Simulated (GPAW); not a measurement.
# A resonance of the Si K edge of TiSi2 (Cmcm) against bond length

The cell was scaled uniformly, with the atoms at fixed fractional places, and the Si K spectrum of atom 3 (4 Si at 2.51 Å and 4 Ti at 2.66 Å (8-fold, site symmetry m2m) at V × 1) was computed each time (GPAW, LDA, excited-electron core hole (neutral cell), 12-atom cell with 5.0 Å between holes, 7×7×5 k points, dipole transitions, Gaussian full width 0.9 eV up to 4 eV, rising linearly to 3.5 eV at 25 eV). One of the maxima over 12 eV that can be followed through the series is drawn at random; its energy counts from each run's own zero, the lowest empty level, and is refined by a parabola through three grid points.

| volume | nearest distance R (Å) | maximum (eV) |
| --- | --- | --- |
| V × 0.94 | 2.457 | 15.09 |
| V × 0.97 | 2.483 | 14.79 |
| V × 1 | 2.509 | 14.50 |
| V × 1.03 | 2.533 | ? |
| V × 1.06 | 2.558 | 13.97 |

A scattering resonance should follow E = a + b/R². Fit this to the given rows and predict the maximum at V × 1.03.

With x = 1/R²: 0.16565, 0.16220, 0.15885 and 0.15283 Å⁻², mean 0.15988; the mean of E is 14.587 eV. Σ(x − x̄)(E − Ē) = 0.007813 and Σ(x − x̄)² = 8.944e-05, so b = 87.4 eV Å² and a = 14.587 − 87.4 × 0.15988 = 0.62 eV. The line passes the given rows within 0.00 eV. At R = 2.533 Å, x = 0.15586 and E = 14.24 eV. The run gives 14.22 eV: the interpolation misses by +0.02 eV, against a total move of 1.12 eV over the series. The offset a shouldn't be read as the rule's energy origin: the zero itself moves with volume. Over so small a range of R any smooth trend fits this form. The crystal has 2 inequivalent Si sites and not all are shown here, while a measurement adds them all. The holes are only 5.0 Å apart, so the shape is probably not converged with cell size; no larger cell was run here.

Measured cost of this study's runs, whether or not they are used above (GPAW, LDA, TiSi2, cutoff 430 eV), all on 4 MPI ranks of Arm Neoverse V1, shared host:

| run | atoms | k-mesh | spectrum's k-mesh | empty bands | core hole | wall time |
| --- | --- | --- | --- | --- | --- | --- |
| SCF | 6 | 7×7×7 | – | – | – | 55 s |
| core-level spectrum | 12 | 5×5×4 | 7×7×5 | 124 | XCH | 6 min |
| core-level spectrum | 12 | 5×5×4 | 7×7×5 | 118 | XCH | 5.6 min |
| core-level spectrum | 12 | 5×5×4 | 7×7×5 | 121 | XCH | 5.7 min |
| core-level spectrum | 12 | 5×5×4 | 7×7×5 | 127 | XCH | 6.2 min |
| core-level spectrum | 12 | 5×5×4 | 7×7×5 | 130 | XCH | 6.4 min |

[Hosts, paths, dates, database ids (printed as entryN), source tags and the programs' standing remarks are cut or masked in the printed files.]

[Lists of maxima count a maximum above −3 eV only where it reaches 4 % of the highest in the window and stands out from its surroundings by 2 % of it (1.5 % where it reaches 55 %); shoulders and weaker maxima are passed over, and of the rest the first, up to two pre-edge ones and the few strongest are named.]
